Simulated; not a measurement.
## The substitutional impurity Cu_Sr in SrO (Fm-3m) at charge −1

One charge state (−1) of a substitutional impurity in SrO (Fm-3m), run in a cell of 54 host atoms with 1 Sr taken out and 1 Cu put in.

Calculated with an electronic-structure code; plane-wave PAW DFT, r2SCAN; relaxation and single points of a defect supercell at fixed charge in a uniform background.

## Step 1: Set-up

The cell holds 54 atoms: 26 Sr, 27 O and 1 Cu. Cell: a = 10.947 Å, b = 10.947 Å, c = 10.947 Å, α = 60.0°, β = 60.0°, γ = 60.0°. It derives from SrO (space group Fm-3m). Nearest the centre at fractional (0.500, 0.500, 0.500): Cu27 at 0.00 Å, O30 at 2.58 Å, O36 at 2.58 Å, O52 at 2.58 Å, O48 at 2.58 Å, O46 at 2.58 Å, O34 at 2.58 Å, Sr11 at 3.65 Å. The cell carries charge −1.

The host's dielectric constants go in as inputs: 3.86 for the electrons alone, 21.43 with the ions, computed on the host (DFPT, PBEsol, on the r2SCAN cell), and a cell off the functional's own equilibrium shifts the ionic part.

The cell's shortest repeat is 10.9 Å.

## Step 2: Relaxation, r2SCAN

Each atom starts 0.05 Å or so off its site in a random direction: a symmetric start keeps its symmetry, and would miss off-centre moves and Jahn–Teller distortions. Forces are taken at one point at (¼, ¼, ¼). The cell holds 1 electron more than the neutral one, with a uniform background that keeps it neutral on the whole.

File qm1.relax/input.yaml:

```yaml
crystal:
  lattice:
    - [0.0, 7.74040792, 7.74040792]
    - [7.74040792, 0.0, 7.74040792]
    - [7.74040792, 7.74040792, 0.0]
  atoms:
    - { symbol: Sr, position: [0.16666667, 0.16666667, 0.16666667] }
    - { symbol: O, position: [0.0, 0.0, 0.0] }
    - { symbol: Sr, position: [0.16666667, 0.16666667, 0.5] }
    - { symbol: O, position: [0.0, 0.0, 0.33333333] }
    - { symbol: Sr, position: [0.16666667, 0.16666667, 0.83333333] }
    - { symbol: O, position: [0.0, 0.0, 0.66666667] }
    - { symbol: Sr, position: [0.16666667, 0.5, 0.16666667] }
    - { symbol: O, position: [0.0, 0.33333333, 0.0] }
    - { symbol: Sr, position: [0.16666667, 0.5, 0.5] }
    - { symbol: O, position: [0.0, 0.33333333, 0.33333333] }
    - { symbol: Sr, position: [0.16666667, 0.5, 0.83333333] }
    - { symbol: O, position: [0.0, 0.33333333, 0.66666667] }
    - { symbol: Sr, position: [0.16666667, 0.83333333, 0.16666667] }
    - { symbol: O, position: [0.0, 0.66666667, 0.0] }
    - { symbol: Sr, position: [0.16666667, 0.83333333, 0.5] }
    - { symbol: O, position: [0.0, 0.66666667, 0.33333333] }
    - { symbol: Sr, position: [0.16666667, 0.83333333, 0.83333333] }
    - { symbol: O, position: [0.0, 0.66666667, 0.66666667] }
    - { symbol: Sr, position: [0.5, 0.16666667, 0.16666667] }
    - { symbol: O, position: [0.33333333, 0.0, 0.0] }
    - { symbol: Sr, position: [0.5, 0.16666667, 0.5] }
    - { symbol: O, position: [0.33333333, 0.0, 0.33333333] }
    - { symbol: Sr, position: [0.5, 0.16666667, 0.83333333] }
    - { symbol: O, position: [0.33333333, 0.0, 0.66666667] }
    - { symbol: Sr, position: [0.5, 0.5, 0.16666667] }
    - { symbol: O, position: [0.33333333, 0.33333333, 0.0] }
    - { symbol: Cu, position: [0.5, 0.5, 0.5] }
    - { symbol: O, position: [0.33333333, 0.33333333, 0.33333333] }
    - { symbol: Sr, position: [0.5, 0.5, 0.83333333] }
    - { symbol: O, position: [0.33333333, 0.33333333, 0.66666667] }
    - { symbol: Sr, position: [0.5, 0.83333333, 0.16666667] }
    - { symbol: O, position: [0.33333333, 0.66666667, 0.0] }
    - { symbol: Sr, position: [0.5, 0.83333333, 0.5] }
    - { symbol: O, position: [0.33333333, 0.66666667, 0.33333333] }
    - { symbol: Sr, position: [0.5, 0.83333333, 0.83333333] }
    - { symbol: O, position: [0.33333333, 0.66666667, 0.66666667] }
    - { symbol: Sr, position: [0.83333333, 0.16666667, 0.16666667] }
    - { symbol: O, position: [0.66666667, 0.0, 0.0] }
    - { symbol: Sr, position: [0.83333333, 0.16666667, 0.5] }
    - { symbol: O, position: [0.66666667, 0.0, 0.33333333] }
    - { symbol: Sr, position: [0.83333333, 0.16666667, 0.83333333] }
    - { symbol: O, position: [0.66666667, 0.0, 0.66666667] }
    - { symbol: Sr, position: [0.83333333, 0.5, 0.16666667] }
    - { symbol: O, position: [0.66666667, 0.33333333, 0.0] }
    - { symbol: Sr, position: [0.83333333, 0.5, 0.5] }
    - { symbol: O, position: [0.66666667, 0.33333333, 0.33333333] }
    - { symbol: Sr, position: [0.83333333, 0.5, 0.83333333] }
    - { symbol: O, position: [0.66666667, 0.33333333, 0.66666667] }
    - { symbol: Sr, position: [0.83333333, 0.83333333, 0.16666667] }
    - { symbol: O, position: [0.66666667, 0.66666667, 0.0] }
    - { symbol: Sr, position: [0.83333333, 0.83333333, 0.5] }
    - { symbol: O, position: [0.66666667, 0.66666667, 0.33333333] }
    - { symbol: Sr, position: [0.83333333, 0.83333333, 0.83333333] }
    - { symbol: O, position: [0.66666667, 0.66666667, 0.66666667] }
  host:
    repeats: [3, 3, 3]
    atoms:
      - { symbol: Sr, position: [0.5, 0.5, 0.5] }
      - { symbol: O, position: [0.0, 0.0, 0.0] }
total_charge: -1
basis:
  ecutwfc: 500
  xc_grid: 2
hamiltonian:
  xc: r2scan
  pseudopotentials: { kind: paw, paw: { folder: soft_1 } }
kpoints:
  mp_grid: { grid: [1, 1, 1], shift: [0.25, 0.25, 0.25] }
scf:
  occupations: { method: fixed }
  max_iter: 60
output:
  forces: true
  charged_corrections:
    epsilon: 3.86
    static_epsilon: 21.43
    defect_position: [0.5, 0.5, 0.5]
relax:
  f_tol: 0.02
  max_steps: 80
  random_displacement: { amplitude: 0.05, seed: 856 }
checkpoint:
  write: "../qm1.relax.run"
  compress: false
  write_wavefunctions: true
  write_every: 100000
```

Launch:

```sh
$ dft run input.yaml --threads 4 --pin off --max-ram 15073MiB --backend cpu --events-out ev --progress --plain --runs-dir out
```

Numbers of over 12 decimals in the logs are rounded to 6 here.

Output:

```text
[... repeated set-up lines and file paths are left out, and long positions are rounded to six places ...]
Engine: dft, aarch64-unknown-linux-gnu
Pseudopotentials: kind: paw
Pseudopotential: Sr, paw, valence charge 10, recommended cutoff 500 eV (meta_gga), soft_1/Sr.paw
Pseudopotential: O, paw, valence charge 6, recommended cutoff 500 eV (meta_gga), soft_1/O.paw
Pseudopotential: Cu, paw, valence charge 19, recommended cutoff 500 eV (meta_gga), soft_1/Cu.paw
Functional definition: r2SCAN
  parameter k0 = 0.174
  parameter k1 = 0.065
  parameter a1 = 4.9479
  exchange = r2scan_x(k0 = k0, k1 = k1, a1 = a1)
  correlation = r2scan_c
Crystal: 54 atoms, lattice volume = 927.516 Å³
Basis set: ecut = 500 eV, 23505 PW (Γ), exchange–correlation on 160×160×160 points (8 copies of the dense FFT grid, shifted against one another)
Bands: 275, of which v1, the nominal top of the filled ones, is band 221 counted from 1 (220 counted from 0)
Symmetry: 1 space group operations
k-points: 1
Non-local potential: Sr, projectors of the file, l = 0: 3, l = 1: 2, l = 2: 2
Non-local potential: O, projectors of the file, l = 0: 2, l = 1: 2, l = 2: 1
Non-local potential: Cu, projectors of the file, l = 0: 3, l = 1: 2, l = 2: 3, l = 3: 1
PAW form: soft (Blöchl's): semilocal exchange-correlation on the pseudo side does not see the compensation charge
PAW frozen core: Sr, regenerated for the run's functional (the file was generated under x = pbe(κ = 0.804, μ = 0.219515), c = pbe(β = 0.066725))
PAW frozen core: O, regenerated for the run's functional (the file was generated under x = pbe(κ = 0.804, μ = 0.219515), c = pbe(β = 0.066725))
PAW frozen core: Cu, regenerated for the run's functional (the file was generated under x = pbe(κ = 0.804, μ = 0.219515), c = pbe(β = 0.066725))
PAW one-centre angular grid: Sr, 302 points (default); XC on 160 Gauss nodes
PAW one-centre angular grid: O, 302 points (default); XC on 160 Gauss nodes
PAW one-centre angular grid: Cu, 590 points (default); XC on 160 Gauss nodes
Initial density: superposition of atomic densities (chi_scale 0.1, normalization cell, long waves kept (reshape's long-wave potential 0.20 eV rms))
Initial wavefunctions: pseudopotential atomic-orbital guess
Functional: x = r2scan, c = r2scan; τ floored in thin density (d = 2e-4 eV/Å³)
SCF iter   1: F=—  HF=-114507.052831 eV  |F-HF|=—  |Δ(HF+E_count)|=         —  Δρ=3.27e-1  dr2=1.17e3  dr2_τ=6.10e0  ethr=3.10e-3  ⟨swp⟩=12.0  Hψ=1502  notcnv=0  defer=52
preconditioner: auto → Resta (q_TF=auto, 2.411 Å⁻¹)  ε∞=3.4  [insulator: Δε(μ)=0.056 eV  Ē_g=15.545 eV  n_scr=228 (ndim 8)  ℏωp=23.8 eV  f_vac=0.000  ε∞_Penn≈3.4]
SCF iter   2: F=—  HF=-114755.816213 eV  |F-HF|=—  |Δ(HF+E_count)|=    2.49e2  Δρ=2.66e-1  dr2=1.05e3  dr2_τ=1.18e1  ethr=3.10e-3  ⟨swp⟩=8.0  Hψ=1891  notcnv=0  defer=50
SCF iter   3: F=—  HF=-114547.714076 eV  |F-HF|=—  |Δ(HF+E_count)|=    2.08e2  Δρ=1.59e-1  dr2=1.71e2  dr2_τ=4.00e0  ethr=3.10e-3  ⟨swp⟩=13.0  Hψ=1877  notcnv=0  defer=52
SCF iter   4: F=—  HF=-114511.564073 eV  |F-HF|=—  |Δ(HF+E_count)|=    3.62e1  Δρ=1.06e-1  dr2=7.80e1  dr2_τ=3.21e-1  ethr=3.10e-3  ⟨swp⟩=8.0  Hψ=1174  notcnv=0  defer=51
SCF iter   5: F=—  HF=-114498.255453 eV  |F-HF|=—  |Δ(HF+E_count)|=    1.33e1  Δρ=5.62e-2  dr2=2.88e1  dr2_τ=2.69e-1  ethr=3.10e-3  ⟨swp⟩=7.0  Hψ=931  notcnv=0  defer=52
SCF iter   6: F=—  HF=-114496.519721 eV  |F-HF|=—  |Δ(HF+E_count)|=    1.74e0  Δρ=4.70e-2  dr2=1.80e1  dr2_τ=1.90e-1  ethr=3.10e-3  ⟨swp⟩=4.0  Hψ=394  notcnv=0  defer=50
SCF iter   7: F=—  HF=-114492.579172 eV  |F-HF|=—  |Δ(HF+E_count)|=    3.94e0  Δρ=2.16e-2  dr2=5.72e0  dr2_τ=4.07e-2  ethr=3.10e-3  ⟨swp⟩=5.0  Hψ=540  notcnv=0  defer=51
SCF iter   8: F=—  HF=-114491.246914 eV  |F-HF|=—  |Δ(HF+E_count)|=    1.33e0  Δρ=5.96e-3  dr2=1.23e0  dr2_τ=2.61e-2  ethr=1.29e-3  ⟨swp⟩=7.0  Hψ=530  notcnv=0  defer=51
SCF iter   9: F=—  HF=-114490.967600 eV  |F-HF|=—  |Δ(HF+E_count)|=   2.79e-1  Δρ=3.22e-3  dr2=2.07e-1  dr2_τ=6.23e-3  ethr=2.78e-4  ⟨swp⟩=8.0  Hψ=411  notcnv=0  defer=52
SCF iter  10: F=—  HF=-114490.934346 eV  |F-HF|=—  |Δ(HF+E_count)|=   3.33e-2  Δρ=2.58e-3  dr2=5.21e-2  dr2_τ=1.13e-3  ethr=4.69e-5  ⟨swp⟩=4.0  Hψ=386  notcnv=0  defer=52
SCF iter  11: F=—  HF=-114490.925437 eV  |F-HF|=—  |Δ(HF+E_count)|=   8.91e-3  Δρ=1.96e-3  dr2=2.49e-2  dr2_τ=1.02e-3  ethr=1.18e-5  ⟨swp⟩=7.0  Hψ=494  notcnv=0  defer=52
SCF iter  12: F=—  HF=-114490.921503 eV  |F-HF|=—  |Δ(HF+E_count)|=   3.93e-3  Δρ=5.69e-4  dr2=1.99e-3  dr2_τ=4.30e-5  ethr=5.63e-6  ⟨swp⟩=3.0  Hψ=335  notcnv=0  defer=52
SCF iter  13: F=—  HF=-114490.923082 eV  |F-HF|=—  |Δ(HF+E_count)|=   1.58e-3  Δρ=2.79e-4  dr2=5.81e-4  dr2_τ=3.29e-5  ethr=4.50e-7  ⟨swp⟩=5.0  Hψ=458  notcnv=0  defer=52
SCF iter  14: F=—  HF=-114490.923017 eV  |F-HF|=—  |Δ(HF+E_count)|=   6.45e-5  Δρ=1.38e-4  dr2=1.34e-4  dr2_τ=2.53e-6  ethr=1.32e-7  ⟨swp⟩=2.0  Hψ=308  notcnv=0  defer=52
SCF iter  15: F=-114490.922992 eV  HF=-114490.922997 eV  |F-HF|=5.41e-6  |Δ(HF+E_count)|=   2.00e-5  Δρ=3.36e-5  dr2=8.64e-6  dr2_τ=9.42e-7  ethr=2.26e-9  ⟨swp⟩=7.0  Hψ=1185  notcnv=0
SCF 1 converged in 15 iterations: F = -114490.922992 eV  dr2 = 8.64e-6
  greatest PAW one-centre occupation: 1.002 electrons in one spin orbital (limit 2), on the Cu atom at site 26 (counted from 0), in its partial waves of l = 0
relax step   1: F+E_penalty+E_count = -114490.92299198 eV  Δ(F+E_penalty+E_count) = +0.000e0 eV  max|allowed force component| = 1.162e0 eV/Å  Δτ_max = 0.0000 Å  (15 SCF iters, dr2 threshold 1.00e-5 eV, accepted)
[... the SCF cycles and remarks between the steps are left out from here to the last step ...]
relax step   2: F+E_penalty+E_count = -114490.68850944 eV  Δ(F+E_penalty+E_count) = +2.345e-1 eV  max|allowed force component| = 1.688e0 eV/Å  Δτ_max = 0.1948 Å  (7 SCF iters, dr2 threshold 8.43e-5 eV, rejected (line search))
relax step   3: F+E_penalty+E_count = -114491.77380643 eV  Δ(F+E_penalty+E_count) = -8.508e-1 eV  max|allowed force component| = 1.762e-1 eV/Å  Δτ_max = 0.0952 Å  (11 SCF iters, accepted)
relax step   4: F+E_penalty+E_count = -114491.82336013 eV  Δ(F+E_penalty+E_count) = -4.955e-2 eV  max|allowed force component| = 1.855e-1 eV/Å  Δτ_max = 0.0947 Å  (7 SCF iters, dr2 threshold 1.94e-6 eV, accepted)
relax step   5: F+E_penalty+E_count = -114491.90718787 eV  Δ(F+E_penalty+E_count) = -8.383e-2 eV  max|allowed force component| = 3.296e-1 eV/Å  Δτ_max = 0.1465 Å  (7 SCF iters, dr2 threshold 2.15e-6 eV, accepted)
relax step   6: F+E_penalty+E_count = -114492.02553184 eV  Δ(F+E_penalty+E_count) = -1.183e-1 eV  max|allowed force component| = 3.307e-1 eV/Å  Δτ_max = 0.1989 Å  (6 SCF iters, dr2 threshold 1.00e-4 eV, accepted)
relax step   7: F+E_penalty+E_count = -114492.14390095 eV  Δ(F+E_penalty+E_count) = -1.184e-1 eV  max|allowed force component| = 2.747e-1 eV/Å  Δτ_max = 0.1956 Å  (7 SCF iters, dr2 threshold 1.00e-4 eV, accepted)
relax step   8: F+E_penalty+E_count = -114492.24447430 eV  Δ(F+E_penalty+E_count) = -1.006e-1 eV  max|allowed force component| = 2.484e-1 eV/Å  Δτ_max = 0.2000 Å  (7 SCF iters, dr2 threshold 5.20e-5 eV, accepted)
relax step   9: F+E_penalty+E_count = -114492.32474893 eV  Δ(F+E_penalty+E_count) = -8.027e-2 eV  max|allowed force component| = 1.974e-1 eV/Å  Δτ_max = 0.2000 Å  (7 SCF iters, dr2 threshold 4.26e-5 eV, accepted)
relax step  10: F+E_penalty+E_count = -114492.35525355 eV  Δ(F+E_penalty+E_count) = -3.050e-2 eV  max|allowed force component| = 4.291e-1 eV/Å  Δτ_max = 0.1959 Å  (7 SCF iters, dr2 threshold 2.46e-5 eV, accepted)
relax step  11: F+E_penalty+E_count = -114492.37162035 eV  Δ(F+E_penalty+E_count) = -1.637e-2 eV  max|allowed force component| = 1.378e-2 eV/Å  Δτ_max = 0.0379 Å  (5 SCF iters, dr2 threshold 1.00e-4 eV, accepted)
iter 1 solved again at ethr=1.11e-8 eV; its pass at ethr=3.10e-3 eV (dr2=4.91e-5 eV) is discarded
SCF iter   1: F=—  HF=-114492.371610 eV  |F-HF|=—  |Δ(HF+E_count)|=         —  Δρ=8.09e-5  dr2=4.91e-5  dr2_τ=5.34e-6  ethr=1.11e-8  ⟨swp⟩=1.0  Hψ=675  notcnv=0  defer=51
SCF iter   2: F=—  HF=-114492.371622 eV  |F-HF|=—  |Δ(HF+E_count)|=   1.20e-5  Δρ=4.45e-5  dr2=1.76e-5  dr2_τ=8.92e-7  ethr=1.11e-8  ⟨swp⟩=2.0  Hψ=447  notcnv=0  defer=51
SCF iter   3: F=—  HF=-114492.371636 eV  |F-HF|=—  |Δ(HF+E_count)|=   1.37e-5  Δρ=7.47e-5  dr2=3.29e-5  dr2_τ=8.35e-7  ethr=3.99e-9  ⟨swp⟩=3.0  Hψ=452  notcnv=0  defer=51
SCF iter   4: F=—  HF=-114492.371629 eV  |F-HF|=—  |Δ(HF+E_count)|=   6.77e-6  Δρ=1.61e-5  dr2=1.54e-6  dr2_τ=6.19e-8  ethr=3.99e-9  ⟨swp⟩=3.0  Hψ=452  notcnv=0  defer=51
SCF iter   5: F=—  HF=-114492.371629 eV  |F-HF|=—  |Δ(HF+E_count)|=   4.67e-8  Δρ=4.57e-6  dr2=1.49e-7  dr2_τ=8.78e-9  ethr=3.48e-10  ⟨swp⟩=2.0  Hψ=449  notcnv=0  defer=51
SCF iter   6: F=-114492.371629 eV  HF=-114492.371629 eV  |F-HF|=1.95e-9  |Δ(HF+E_count)|=   8.18e-8  Δρ=7.26e-7  dr2=4.91e-9  dr2_τ=8.81e-10  ethr=2.26e-11  ⟨swp⟩=4.0  Hψ=885  notcnv=0
SCF 12 converged in 6 iterations: F = -114492.371629 eV  dr2 = 4.91e-9
relax step  12: F+E_penalty+E_count = -114492.37162911 eV  Δ(F+E_penalty+E_count) = -8.761e-6 eV  max|allowed force component| = 1.488e-2 eV/Å  Δτ_max = 0.0000 Å  (6 SCF iters, accepted)
NSCF: frozen V_eff on 1 k-points
the band table was solved once a step of the walk had ended and its energy, with any forces and stress, was formed, with the checks that follow a solve (1445 applications of the Hamiltonian). They found nothing against the state; [...]
iter 1 solved again at ethr=1.13e-12 eV; its pass at ethr=3.10e-3 eV (dr2=4.98e-9 eV) is discarded
SCF iter   1: F=—  HF=-114492.371629 eV  |F-HF|=—  |Δ(HF+E_count)|=         —  Δρ=7.24e-7  dr2=4.88e-9  dr2_τ=8.77e-10  ethr=1.13e-12  ⟨swp⟩=2.0  Hψ=982  notcnv=0
SCF iter   2: F=-114492.371629 eV  HF=-114492.371629 eV  |F-HF|=5.66e-9  |Δ(HF+E_count)|=   2.12e-9  Δρ=1.29e-6  dr2=9.01e-9  dr2_τ=1.17e-10  ethr=1.10e-12  ⟨swp⟩=4.0  Hψ=726  notcnv=0
SCF 13 converged in 2 iterations: F = -114492.371629 eV  dr2 = 9.01e-9
NSCF: frozen V_eff on 1 k-points
the band table was solved once a step of the walk had ended and its energy, with any forces and stress, was formed, with the checks that follow a solve (964 applications of the Hamiltonian). They found nothing against the state; [...]
SCF converged after 2 iterations
Free energy (F): -114492.371629 eV
Harris-Foulkes:  -114492.371629 eV  (|F-HF|=5.66e-9)
Internal energy: -114492.371629 eV  (E = F + TS)
E sigma→0 (E₀):  -114492.371629 eV
Fermi energy:    8.450305 eV
--- Per-component energies (eV) ---
  E_band       = -2417.160026
  E_kinetic    = 10986.970032
  E_local      = -30494.929231  (includes V_loc(G=0)·N_el)
  E_nonlocal   = 8356.301493
  E_hartree    = 9410.409207
  E_xc         = -6330.148767
  E_vxc        = -7373.949792  (∫ρ·V_xc dr)
  E_paw        = -76789.276037  (= ΣΔE_a)
  E_vpaw       = -3136.644660  (= ΣTr[D̂ρ^β])
  E_aug_tail   = 0.007746  (compensation charges beyond the density's cutoff)
  E_vtau       = 424.256444  (kinetic-family band-sum trace: ∫τ·v_τ [+ j·A + Jᵃ·Aᵃ] dr)
  E_ewald      = -29626.745614
  E_core_change = -4.960458  (= ΣΔE_core)
  E_smearing   = -0.000000  (= −TS)
  E_closure    = -0.000000  (closes the sum)
  E_deformation_potential = -18.283405  (in the stress; not in F)
  Σ components = -114492.371629   (vs F -114492.371629, Δ=0.00e0)
--- Forces (eV/Å), atoms counted from 1 ---
  atom   1  Sr    -0.00279595    -0.00020176     0.00699502
  atom   2  O     -0.00039543    -0.00333518     0.00121295
  [... 6 atoms left out ...]
  atom   9  Sr    -0.00460659     0.00157843     0.00195996
  [... 1 atom left out ...]
  atom  11  Sr    -0.00219606     0.00283826    -0.00326849
  [... 3 atoms left out ...]
  atom  15  Sr    -0.00074197    -0.00064028    -0.00120203
  [... 11 atoms left out ...]
  atom  27  Cu     0.01383164     0.00221555     0.00336943
  [... 2 atoms left out ...]
  atom  30  O      0.00076693    -0.00060460    -0.00972237
  [... 3 atoms left out ...]
  atom  34  O     -0.00029038    -0.00550508     0.00419523
  [... 1 atom left out ...]
  atom  36  O     -0.00156682     0.00710717     0.00189489
  [... 9 atoms left out ...]
  atom  46  O     -0.00951822     0.00181325     0.00484096
  [... 1 atom left out ...]
  atom  48  O      0.00619057     0.00063779     0.00295287
  [... 3 atoms left out ...]
  atom  52  O      0.00405608     0.00339867    -0.00035959
  [... 2 atoms left out ...]
  max |Σ_I F_I| component: 3.13e-3 eV/Å
--- Charged-cell corrections in eV (Makov–Payne, q = -1.000 e, ε = 21.430) ---
  F (periodic)     = -114492.371629  (uncorrected; the corrections below are reported, never added to it)
  E_corr1          = +0.099502  (monopole, q²α_M/2εL)
  F Makov-Payne    = -114492.272127  (F + E_corr1; no measured alignment; for a localised charge, not one spread in a band: unchecked)
  no potential alignment in this run, which stands beside a crystal: run the host's input off dft write-host-input, and read the two finished runs by dft place-levels (neither reads a slab, a wire or a sheet, whose cell leaves a vacuum)
--- Band table (eV) ---
  k-point 0: bands = ["-106.0933", "-61.9830", "-61.9440", "-61.9299", [... 267 left out ...] "15.3971", "15.4026", "15.4675", "15.4710"]
--- Relaxed structure (12 steps of the walk, 11 accepted, 0 SCFs on fresh bases) ---
  F+E_penalty+E_count = -114492.37162911 eV   max|allowed force component| = 1.488e-2 eV/Å
  atoms:
    - { symbol: Sr, position: [0.166023, 0.165817, 0.165222] }
    - { symbol: O, position: [0.000384, -3.627226282484683e-5, -0.010864] }
    [... 6 atoms left out ...]
    - { symbol: Sr, position: [0.174137, 0.500666, 0.498357] }
    [... 1 atom left out ...]
    - { symbol: Sr, position: [0.170880, 0.495223, 0.829925] }
    [... 3 atoms left out ...]
    - { symbol: Sr, position: [0.172874, 0.827281, 0.493494] }
    [... 11 atoms left out ...]
    - { symbol: Cu, position: [0.499858, 0.499255, 0.595990] }
    [... 2 atoms left out ...]
    - { symbol: O, position: [0.321476, 0.321137, 0.677005] }
    [... 3 atoms left out ...]
    - { symbol: O, position: [0.319364, 0.680689, 0.316954] }
    [... 1 atom left out ...]
    - { symbol: O, position: [0.336989, 0.663063, 0.660995] }
    [... 9 atoms left out ...]
    - { symbol: O, position: [0.680897, 0.319153, 0.316968] }
    [... 1 atom left out ...]
    - { symbol: O, position: [0.663507, 0.336508, 0.661098] }
    [... 3 atoms left out ...]
    - { symbol: O, position: [0.679412, 0.679076, 0.319036] }
    [... 2 atoms left out ...]
```

Wall time 4.9 min (4 threads of Arm Neoverse V1, shared host); peak memory 2.3 GiB; 19 min of CPU time.

Step by step:

| step | energy less that of the first step (eV) | largest force component (eV/Å) |
| --- | --- | --- |
| 1 | 0.0000 | 1.1617 |
| 2 | 0.2345 | 1.6885 |
| 3 | -0.8508 | 0.1762 |
| 4 | -0.9004 | 0.1855 |
| 5 | -0.9842 | 0.3296 |
| 6 | -1.1025 | 0.3307 |
| 7 | -1.2209 | 0.2747 |
| 8 | -1.3215 | 0.2484 |
| 9 | -1.4018 | 0.1974 |
| 10 | -1.4323 | 0.4291 |
| 11 | -1.4486 | 0.0138 |
| 12 | -1.4486 | 0.0149 |

Relaxation step 2 was tried and not accepted.

The atoms that moved most (Å, from the sites as typed, ahead of the random displacement, the mean shift of all atoms taken out):

| atom | dx | dy | dz | length |
| --- | --- | --- | --- | --- |
| Cu27 | 0.743 | 0.746 | -0.008 | 1.053 |
| O34 | -0.012 | -0.231 | -0.001 | 0.232 |
| O46 | -0.230 | -0.013 | -0.001 | 0.231 |
| O52 | -0.009 | -0.008 | 0.194 | 0.194 |
| O30 | -0.008 | -0.008 | -0.187 | 0.188 |
| Sr29 | 0.115 | 0.116 | 0.000 | 0.163 |
| Sr25 | 0.091 | 0.091 | 0.000 | 0.129 |
| O2 | -0.078 | -0.078 | 0.002 | 0.110 |

The largest force component ends at 0.0149 eV/Å, within the tolerance of 0.02 eV/Å. The energy fell by 1.45 eV, counted from the randomly displaced start.

Neighbours of Cu27 at the end:

| atom | distance (Å) |
| --- | --- |
| O48 | 1.925 |
| O36 | 1.926 |
| Sr29 | 2.759 |
| O30 | 2.958 |
| O52 | 2.979 |
| Sr23 | 3.217 |
| Sr11 | 3.217 |
| Sr45 | 3.226 |
| Sr33 | 3.228 |

(Part 1 of 2 ends here.)

[Logs are printed without paths, hosts, clocks, repeated set-up lines and the standing remarks that a program may print on its own settings, such as how far it seeks lower states.]

[Hosts, paths, dates, database ids (printed as entryN), source tags and the programs' standing remarks are cut or masked in the printed files.]

[A defect's name tells the site on which it was built; relaxed atoms can leave that site.]

[For some hosts the program warned that the k-mesh of the response run may be too coarse for force constants and the static dielectric constant; such warnings are not shown here.]
